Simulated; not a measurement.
# ThSO: band edges against volume, part 2 of 4

Wanted: the band edges of ThSO over a range of volumes.

DFT PBEsol, scalar-relativistic, plane waves, PAW.

So far, gap on the ground-state mesh (eV): step 2 (the cell as tabulated) 0.983.

### 3. Effective masses

Central differences along 13 directions give the curvature at each extremum. Two step lengths are used, which the caption names.

Contents of input.yaml:

```yaml
crystal:
  lattice:
    - [3.963, 0.0, 0.0]
    - [0.0, 3.963, 0.0]
    - [0.0, 0.0, 6.746]
  atoms:
    - { symbol: Th, position: [0.0, 0.5, 0.199094227] }
    - { symbol: Th, position: [0.5, 0.0, 0.800905773] }
    - { symbol: S, position: [0.0, 0.5, 0.6385959821] }
    - { symbol: S, position: [0.5, 0.0, 0.3614040179] }
    - { symbol: O, position: [0.0, 0.0, 0.0] }
    - { symbol: O, position: [0.5, 0.5, 0.0] }
kpoints:
  mp_grid: { grid: [8, 8, 4] }
hamiltonian:
  xc: pbesol
scf:
  occupations: { method: gaussian, width: 0.01 }
  n_extra_bands: 12
output:
  eigenvalues: true
  eigenstates:
    kpoints:
      - [0.0, 0.0, 0.0]
      - [0.005045848, 0.0, 0.0]
      - [0.0, 0.005045848, 0.0]
      - [0.0, 0.0, 0.008589274]
      - [0.003567954, 0.003567954, 0.0]
      - [0.003567954, -0.003567954, 0.0]
      - [0.003567954, 0.0, 0.006073534]
      - [0.003567954, 0.0, -0.006073534]
      [... 98 more points cut here ...]
checkpoint:
  read: start.run
  write: ck
  compress: false
  write_wavefunctions: false
  write_every: 100000
```

Started as:

```sh
dft run input.yaml --threads 4 --pin off --max-ram 9216MiB --backend cpu --events-out ev --progress --plain --runs-dir out
```

Numbers of over 12 decimals in the logs are rounded to 6 here.

The program printed:

```text
Warning: checkpoint.read: basis.xc_grid differs: saved 2, current 1 (points along each axis for each point of the dense box; where the key is left out runs that use forces, runs that use the stress, dielectric runs by a finite field, finite-displacement phonons, runs of phonons.displacement_patterns under a GGA or a meta-GGA, phonons by method: dfpt, dielectric runs by the response, runs on support functions, runs on [...]
[...]
Crystal: 6 atoms, lattice volume = 105.948 Å³
Basis set: ecut = 420 eV, 2079 PW (Γ)
Bands: 36, of which v1, the nominal top of the filled ones, is band 24 counted from 1 (23 counted from 0)
Symmetry: 16 space group operations
[...]
k-points: 45 of 256
[...]
SCF iter   2: F=-29017.270859 eV  HF=-29017.270859 eV  |F-HF|=5.46e-11  |Δ(HF+E_count)|=   3.05e-7  Δρ=7.16e-7  dr2=4.95e-10  ethr=1.70e-12  ⟨swp⟩=6.1  Hψ=5863  notcnv=0
SCF 1 converged in 2 iterations: F = -29017.270859 eV  dr2 = 4.95e-10
[...]
NSCF: frozen V_eff on 106 k-points
SCF converged after 2 iterations
Free energy (F): -29017.270859 eV
[...]
Internal energy: -29017.270859 eV  (E = F + TS)
E sigma→0 (E₀):  -29017.270859 eV
Fermi energy:    12.750822 eV
[...]
--- Band table (eV; the first three rows and the last of 45) ---
  k-point 0: bands = [... 20 lower, 10.3778, 12.2371, 12.2595, 12.2595, 13.2421, 14.6652, 15.2484, 15.4777, ... 8 higher]
  k-point 1: bands = [... 20 lower, 10.6284, 11.7078, 12.0423, 12.0423, 13.4506, 14.4648, 15.2666, 15.5468, ... 8 higher]
  k-point 2: bands = [... 20 lower, 10.9599, 10.9789, 11.7271, 11.7271, 13.9119, 14.0092, 15.2915, 15.5503, ... 8 higher]
  k-point 44: bands = [... 20 lower, 11.1608, 11.1608, 11.2724, 11.2724, 15.3089, 15.3089, 15.4039, 15.4039, ... 8 higher]
```

It took 6.1 s on 4 threads of Arm Neoverse V1, shared host; peak memory 0.48 GiB.

This step gave:

| Item | Value |
| --- | --- |
| free energy | -29017.2709 eV |
| gap | 0.9826 eV |
| least direct gap at the extrema | 0.9826 eV |

Principal masses from central differences at 0.008 and 0.03 1/Å; none where several bands meet, where no mass tensor could be fitted or where the gap at the point is too small for a parabola. Band extrema:

```
      band  point  k1  k2  k3  valleys in the zone  degeneracy  E - E_VBM (eV)  direct gap there (eV)  m1 (m_e)  m2 (m_e)  m3 (m_e)  DOS mass of one valley (m_e)  conductivity mass (m_e)  non-parabolicity (1/eV)
conduction      Γ   0   0   0                    1           1          0.9826                 0.9826     0.386     0.386     0.943                          0.52                    0.481                        -
   valence      Γ   0   0   0                    1           2               0                 0.9826         -         -         -                             -                        -                        -
```

Cartesian directions of the cell. Directional masses, by row:

```
      band  point  branch from the edge  offset from the edge (eV)  m along 100 (m_e)  m along 010 (m_e)  m along 001 (m_e)  m along 110 (m_e)  m along 101 (m_e)  m along 011 (m_e)  m along 111 (m_e)
conduction      Γ                     1                          0              0.386              0.386              0.943              0.386              0.548              0.548              0.481
   valence      Γ                     1                          0              0.466              0.466              0.864               1.37              0.605              0.605               1.15
   valence      Γ                     2                          0              0.238              0.238              0.864              0.178              0.378              0.378              0.244
   valence      Γ                     3                     0.0224               1.09               1.09              0.323               1.09              0.492              0.492                0.6
```

Band alignment, in eV, zero at the valence-band maximum:

```
              energy (eV)
conduction Γ         0.98
   valence Γ         0.00
   valence Γ         0.00
   valence Γ        -0.02
```

The refined gap is 0.983 eV, within a few meV of the value on the ground-state mesh. Spin–orbit coupling is left out, and with these heavy atoms it can move the edges and change the masses.

### 4. Another volume, V/V0 1.05

Only what the input leaves free is relaxed, among it some of the cell's degrees of freedom.

The next volume of the series.

The cell differs from the one that the last finished run ended in (a 3.963 → 4.028 Å, b 3.963 → 4.028 Å, c 6.746 → 6.857 Å).

Contents of input.yaml:

```yaml
crystal:
  lattice:
    - [4.0279787621, 0.0, 0.0]
    - [0.0, 4.0279787621, 0.0]
    - [0.0, 0.0, 6.8566098231]
  atoms:
    - { symbol: Th, position: [0.0, 0.5, 0.199094227] }
    - { symbol: Th, position: [0.5, 0.0, 0.800905773] }
    - { symbol: S, position: [0.0, 0.5, 0.6385959821] }
    - { symbol: S, position: [0.5, 0.0, 0.3614040179] }
    - { symbol: O, position: [0.0, 0.0, 0.0] }
    - { symbol: O, position: [0.5, 0.5, 0.0] }
kpoints:
  mp_grid: { grid: [8, 8, 4] }
hamiltonian:
  xc: pbesol
scf:
  occupations: { method: gaussian, width: 0.02 }
output:
  forces: true
  stress: true
  eigenvalues: true
relax:
  adjacent_minimum: "off"
  f_tol: 0.001
  max_steps: 60
  cell: { stress_tol: 0.02, fix: [volume] }
```

The program printed:

```text
[...]
Crystal: 6 atoms, lattice volume = 111.246 Å³
Basis set: ecut = 420 eV, 2159 PW (Γ), exchange–correlation on 54×54×96 points (8 copies of the dense FFT grid, shifted against one another)
Bands: 30, of which v1, the nominal top of the filled ones, is band 24 counted from 1 (23 counted from 0)
Symmetry: 16 space group operations
[...]
k-points: 45 of 256
[...]
cell:  # Å, volume = 111.2458 Å³
    - [4.012080, 0, 0.0]
    - [0, 4.012080, 0.0]
    - [0.0, 0.0, 6.911060]
  atoms:
    - { symbol: Th, position: [0, 0.500000, 0.195691] }
    - { symbol: Th, position: [0.500000, 0, 0.804309] }
    - { symbol: S, position: [0, 0.500000, 0.640531] }
    - { symbol: S, position: [0.500000, 0, 0.359469] }
    - { symbol: O, position: [0, 0, 0] }
    - { symbol: O, position: [0.500000, 0.500000, 0] }
[key lines of the parts left out:]
SCF converged after 4 iterations
Free energy (F): -29017.074601 eV
Fermi energy:    12.028682 eV
P = ⅓ Tr σ = -8.6308 GPa (-86.308 kbar)
```

The job ended after 25 s (4 threads; peak memory 0.52 GiB; 95 s of CPU time).

Relaxation path:

```
step  energy less that of the first step (eV)  largest force component (eV/Å)  pressure (GPa)  volume (Å³)
   1                                   0.0000                          0.4248           -9.36       111.25
   2                                   0.0332                          0.9674           -7.43       111.25
   3                                  -0.0093                          0.1291           -8.49       111.25
   4                                  -0.0117                          0.0406           -8.59       111.25
   5                                  -0.0119                          0.0006           -8.64       111.25
  6*                                  -0.0120                          0.0004           -8.64       111.25
   7                                  -0.0120                          0.0004           -8.63       111.25
  8*                                  -0.0120                          0.0005           -8.63       111.25
```

Relaxation steps marked * repeat the geometry before them on a plane-wave basis chosen anew for their cell, so energy and pressure can jump there. Relaxation step 2 was tried and not accepted.

Forces are held to the 16 operations that the run works with; a distortion that breaks them can't arise in this run.

```
conventional cell, symmetrised  before  after  change
                         a (Å)   4.028  4.012  -0.4 %
                         b (Å)   4.028  4.012  -0.4 %
                         c (Å)   6.857  6.911  +0.8 %
              volume (Å³/atom)   18.54  18.54  +0.0 %
```

The atoms that moved most (Å, as changes of fractional coordinates times the final cell):

```
atom     dx     dy      dz  length
 Th1  0.000  0.000  -0.024   0.024
 Th2  0.000  0.000   0.024   0.024
  S4  0.000  0.000  -0.013   0.013
  S3  0.000  0.000   0.013   0.013
```

The relaxed structure:

```xyz
6
Lattice="4.0121 0.0000 0.0000 0.0000 4.0121 0.0000 0.0000 0.0000 6.9111" Properties=species:S:1:pos:R:3 pbc="T T T"
Th    0.0000    2.0060    1.3524
Th    2.0060    0.0000    5.5586
S     0.0000    2.0060    4.4267
S     2.0060    0.0000    2.4843
O     0.0000    0.0000    0.0000
O     2.0060    2.0060    0.0000
```

The relaxation ends with a largest force component of 4.5e-4 eV/Å.

### 5. Band mesh and path, V/V0 1.05

A mesh of 10×10×6 points at fixed density shows where the extrema lie and feeds the interpolation.

Contents of input.yaml:

```yaml
crystal:
  lattice:
    - [4.0120796292, 0.0, 0.0]
    - [0.0, 4.0120796292, 0.0]
    - [0.0, 0.0, 6.9110604635]
  atoms:
    - { symbol: Th, position: [0.0, 0.5, 0.1956911881] }
    - { symbol: Th, position: [0.5, 0.0, 0.8043088119] }
    - { symbol: S, position: [0.0, 0.5, 0.6405306287] }
    - { symbol: S, position: [0.5, 0.0, 0.3594693713] }
    - { symbol: O, position: [0.0, 0.0, 0.0] }
    - { symbol: O, position: [0.5, 0.5, 0.0] }
kpoints:
  mp_grid: { grid: [8, 8, 4] }
  band_path:
    path:
      - [[0.0, 0.0, 0.0], [0.0, 0.5, 0.0], [0.5, 0.5, 0.0], [0.0, 0.0, 0.0], [0.0, 0.0, 0.5], [0.0, 0.5, 0.5], [0.5, 0.5, 0.5], [0.0, 0.0, 0.5]]
      - [[0.0, 0.5, 0.0], [0.0, 0.5, 0.5]]
      - [[0.5, 0.5, 0.0], [0.5, 0.5, 0.5]]
    npoints: 8
hamiltonian:
  xc: pbesol
scf:
  occupations: { method: gaussian, width: 0.01 }
  n_extra_bands: 12
output:
  eigenvalues: true
  boltztrap: { nscf_kmesh: [10, 10, 6] }
checkpoint:
  read: start.run
  write: ck
  compress: false
  write_wavefunctions: false
  write_every: 100000
```

The program printed:

```text
[...]
Crystal: 6 atoms, lattice volume = 111.246 Å³
Basis set: ecut = 420 eV, 2159 PW (Γ)
Bands: 36, of which v1, the nominal top of the filled ones, is band 24 counted from 1 (23 counted from 0)
Symmetry: 16 space group operations
[...]
k-points: 45 of 256
[...]
SCF iter   1: F=—  HF=-29017.074657 eV  |F-HF|=—  |Δ(HF+E_count)|=         —  Δρ=7.26e-7  dr2=4.18e-10  ethr=3.07e-8  ⟨swp⟩=4.3  Hψ=12296  notcnv=0
eigensolver tolerance schedule: the retry pair's looser diagonalisation over-reported the residual by 35258.48 of it (diagonalisation noise at 0.54 of the residual, at the tolerance the schedule requests for it); recorded, not acted on — ethr = c·dr2/N_el stays at c = 1.0e-1
[...]
SCF iter   2: F=-29017.074657 eV  HF=-29017.074657 eV  |F-HF|=1.31e-10  |Δ(HF+E_count)|=   3.45e-8  Δρ=5.71e-7  dr2=2.76e-10  ethr=1.00e-12  ⟨swp⟩=6.9  Hψ=6272  notcnv=0
SCF 1 converged in 2 iterations: F = -29017.074657 eV  dr2 = 2.76e-10
[...]
SCF converged after 2 iterations
Free energy (F): -29017.074657 eV
[...]
Internal energy: -29017.074657 eV  (E = F + TS)
E sigma→0 (E₀):  -29017.074657 eV
Fermi energy:    12.028593 eV
[...]
--- Band table (eV; the first three rows and the last of 45) ---
  k-point 0: bands = [... 20 lower, 9.7520, 11.4479, 11.4618, 11.4618, 12.5954, 13.7992, 14.3119, 14.5690, ... 8 higher]
  k-point 1: bands = [... 20 lower, 9.9709, 10.9467, 11.2650, 11.2650, 12.7762, 13.6326, 14.3261, 14.6349, ... 8 higher]
  k-point 2: bands = [... 20 lower, 10.2640, 10.2659, 10.9833, 10.9833, 13.2105, 13.2109, 14.3438, 14.6514, ... 8 higher]
  k-point 44: bands = [... 20 lower, 10.3761, 10.3761, 10.4477, 10.4477, 14.3584, 14.3584, 14.4855, 14.4855, ... 8 higher]
```

Wall time 7.1 s (4 threads); peak memory 0.49 GiB.

Numbers from this step:

* free energy: -29017.0747 eV

Electronic bands along the path, in eV, zero at the Fermi level of the run; v1 is the highest filled band, c1 the lowest empty one:

```
    point     v4     v3     v2     v1    c1    c2    c3    c4
        Γ  -2.28  -0.58  -0.57  -0.57  0.57  1.77  2.28  2.54
  halfway  -2.50  -1.96  -1.36  -1.04  1.55  2.13  2.47  2.62
        X  -2.34  -2.34  -1.75  -1.75  2.20  2.20  2.70  2.70
  halfway  -1.96  -1.96  -1.60  -1.60  2.27  2.27  2.48  2.48
        M  -2.34  -2.34  -1.63  -1.63  2.17  2.17  2.72  2.72
  halfway  -2.18  -1.92  -1.53  -1.13  2.00  2.49  2.53  2.57
        Γ  -2.28  -0.58  -0.57  -0.57  0.57  1.77  2.28  2.54
  halfway  -2.06  -1.08  -0.76  -0.76  0.75  1.60  2.30  2.61
        Z  -1.76  -1.76  -1.04  -1.04  1.18  1.18  2.31  2.62
  halfway  -1.95  -1.72  -1.33  -0.90  1.84  1.86  2.46  2.53
        R  -2.18  -2.18  -1.56  -1.56  2.22  2.22  2.70  2.70
  halfway  -1.95  -1.95  -1.77  -1.77  2.33  2.33  2.52  2.52
        A  -1.65  -1.65  -1.58  -1.58  2.33  2.33  2.46  2.46
  halfway  -2.55  -1.82  -1.33  -1.20  2.17  2.43  2.45  2.54
        Z  -1.76  -1.76  -1.04  -1.04  1.18  1.18  2.31  2.62
jump to X  -2.34  -2.34  -1.75  -1.75  2.20  2.20  2.70  2.70
  halfway  -2.26  -2.26  -1.64  -1.64  2.22  2.22  2.75  2.75
        R  -2.18  -2.18  -1.56  -1.56  2.22  2.22  2.70  2.70
jump to M  -2.34  -2.34  -1.63  -1.63  2.17  2.17  2.72  2.72
  halfway  -1.97  -1.97  -1.61  -1.61  2.23  2.23  2.60  2.60
        A  -1.65  -1.65  -1.58  -1.58  2.33  2.33  2.46  2.46
```

The path shows a direct gap of 1.13 eV (valence top at Γ, conduction bottom at Γ).

### 6. Effective masses, V/V0 1.05

input.yaml, the sections that differ from step 5:

```yaml
kpoints:
  mp_grid: { grid: [8, 8, 4] }
output:
  eigenvalues: true
  eigenstates:
    kpoints:
      - [0.0, 0.0, 0.0]
      - [0.005108338, 0.0, 0.0]
      - [0.0, 0.005108338, 0.0]
      - [0.0, 0.0, 0.008799435]
      - [0.003612141, 0.003612141, 0.0]
      - [0.003612141, -0.003612141, 0.0]
      - [0.003612141, 0.0, 0.00622214]
      - [0.003612141, 0.0, -0.00622214]
      [... 98 more points cut here ...]
# crystal, hamiltonian, scf, checkpoint: as in step 5
```

The program printed:

```text
[...]
Crystal: 6 atoms, lattice volume = 111.246 Å³
Basis set: ecut = 420 eV, 2159 PW (Γ)
Bands: 36, of which v1, the nominal top of the filled ones, is band 24 counted from 1 (23 counted from 0)
Symmetry: 16 space group operations
[...]
k-points: 45 of 256
[...]
--- Band table (eV; the first three rows and the last of 45) ---
  k-point 0: bands = [... 20 lower, 9.7520, 11.4479, 11.4618, 11.4618, 12.5954, 13.7992, 14.3119, 14.5690, ... 8 higher]
  k-point 1: bands = [... 20 lower, 9.9709, 10.9467, 11.2650, 11.2650, 12.7762, 13.6326, 14.3261, 14.6349, ... 8 higher]
  k-point 2: bands = [... 20 lower, 10.2640, 10.2659, 10.9833, 10.9833, 13.2105, 13.2109, 14.3438, 14.6514, ... 8 higher]
  k-point 44: bands = [... 20 lower, 10.3761, 10.3761, 10.4477, 10.4477, 14.3584, 14.3584, 14.4855, 14.4855, ... 8 higher]
[key lines of the parts left out:]
SCF converged after 2 iterations
Free energy (F): -29017.074657 eV
Fermi energy:    12.028593 eV
```

It took 6.6 s on 4 threads; peak memory 0.49 GiB.

Principal masses from central differences at 0.008 and 0.03 1/Å; none where several bands meet, where no mass tensor could be fitted or where the gap at the point is too small for a parabola. Band extrema:

```
      band  point  k1  k2  k3  valleys in the zone  degeneracy  E - E_VBM (eV)  direct gap there (eV)  m1 (m_e)  m2 (m_e)  m3 (m_e)  DOS mass of one valley (m_e)  conductivity mass (m_e)  non-parabolicity (1/eV)
conduction      Γ   0   0   0                    1           1           1.134                  1.134     0.412     0.412      1.03                          0.56                    0.516                        -
   valence      Γ   0   0   0                    1           2               0                  1.134         -         -         -                             -                        -                        -
```

At V/V0 = 1.05 the gap is 1.13 eV, from Γ to Γ, against 0.98 eV (Γ to Γ) at 1.

### 7. Another volume, V/V0 1.025

The next volume of the series.

The cell differs from the one that the last finished run ended in (a 4.012 → 3.996 Å, b 4.012 → 3.996 Å, c 6.911 → 6.802 Å).

Contents of input.yaml:

```yaml
crystal:
  lattice:
    - [3.9957535514, 0.0, 0.0]
    - [0.0, 3.9957535514, 0.0]
    - [0.0, 0.0, 6.8017545945]
  atoms:
    - { symbol: Th, position: [0.0, 0.5, 0.199094227] }
    - { symbol: Th, position: [0.5, 0.0, 0.800905773] }
    - { symbol: S, position: [0.0, 0.5, 0.6385959821] }
    - { symbol: S, position: [0.5, 0.0, 0.3614040179] }
    - { symbol: O, position: [0.0, 0.0, 0.0] }
    - { symbol: O, position: [0.5, 0.5, 0.0] }
kpoints:
  mp_grid: { grid: [8, 8, 4] }
hamiltonian:
  xc: pbesol
scf:
  occupations: { method: gaussian, width: 0.02 }
output:
  forces: true
  stress: true
  eigenvalues: true
relax:
  adjacent_minimum: "off"
  f_tol: 0.001
  max_steps: 60
  cell: { stress_tol: 0.02, fix: [volume] }
```

The program printed:

```text
[...]
Crystal: 6 atoms, lattice volume = 108.597 Å³
Basis set: ecut = 420 eV, 2127 PW (Γ), exchange–correlation on 54×54×96 points (8 copies of the dense FFT grid, shifted against one another)
Bands: 30, of which v1, the nominal top of the filled ones, is band 24 counted from 1 (23 counted from 0)
Symmetry: 16 space group operations
[...]
k-points: 45 of 256
[...]
cell:  # Å, volume = 108.5971 Å³
    - [3.988182, 0, 0.0]
    - [0, 3.988182, 0.0]
    - [0.0, 0.0, 6.827607]
  atoms:
    - { symbol: Th, position: [0, 0.5, 0.197478] }
    - { symbol: Th, position: [0.5, 0, 0.802522] }
    - { symbol: S, position: [0, 0.5, 0.639296] }
    - { symbol: S, position: [0.5, 0, 0.360704] }
    - { symbol: O, position: [0, 0, 0] }
    - { symbol: O, position: [0.5, 0.5, 0] }
[key lines of the parts left out:]
SCF converged after 5 iterations
Free energy (F): -29017.196308 eV
Fermi energy:    12.383613 eV
P = ⅓ Tr σ = -6.0170 GPa (-60.170 kbar)
```

It took 21 s on 4 threads; peak memory 0.51 GiB; 81 s of CPU time.

The steps of the relaxation:

```
step  energy less that of the first step (eV)  largest force component (eV/Å)  pressure (GPa)  volume (Å³)
   1                                   0.0000                          0.2234           -6.37       108.60
   2                                   0.0080                          0.4968           -5.41       108.60
   3                                  -0.0027                          0.0550           -5.98       108.60
   4                                  -0.0030                          0.0235           -6.00       108.60
   5                                  -0.0031                          0.0035           -6.02       108.60
   6                                  -0.0031                          0.0001           -6.02       108.60
  7*                                  -0.0032                          0.0000           -6.02       108.60
```

Relaxation steps marked * repeat the geometry before them on a plane-wave basis chosen anew for their cell, so energy and pressure can jump there. Relaxation step 2 was tried and not accepted.

The run keeps the 16 symmetry operations that it works with, so distortions that break them were not tested.

```
conventional cell, symmetrised  before  after  change
                         a (Å)   3.996  3.988  -0.2 %
                         b (Å)   3.996  3.988  -0.2 %
                         c (Å)   6.802  6.828  +0.4 %
              volume (Å³/atom)   18.10  18.10  -0.0 %
```

The atoms that moved most (Å, as changes of fractional coordinates times the final cell):

```
atom     dx     dy      dz  length
 Th1  0.000  0.000  -0.011   0.011
 Th2  0.000  0.000   0.011   0.011
```

Final coordinates:

```xyz
6
Lattice="3.9882 0.0000 0.0000 0.0000 3.9882 0.0000 0.0000 0.0000 6.8276" Properties=species:S:1:pos:R:3 pbc="T T T"
Th    0.0000    1.9941    1.3483
Th    1.9941    0.0000    5.4793
S     0.0000    1.9941    4.3649
S     1.9941    0.0000    2.4627
O     0.0000    0.0000    0.0000
O     1.9941    1.9941    0.0000
```

The cell shrank by 0.0 % in volume. First to last step the energy falls by 0.003 eV, across changes of basis; the largest move, 0.011 Å, is that of Th1 and 1 other atom alike.

(Part 2 of 4 ends here.)

[Launcher and loader lines and one remark on files are left out of these logs.]

[Logs are printed without paths, hosts, clocks, repeated set-up lines and the standing remarks that a program may print on its own settings, such as how far it seeks lower states.]

[Hosts, paths, dates, database ids (printed as entryN), source tags and the programs' standing remarks are cut or masked in the printed files.]
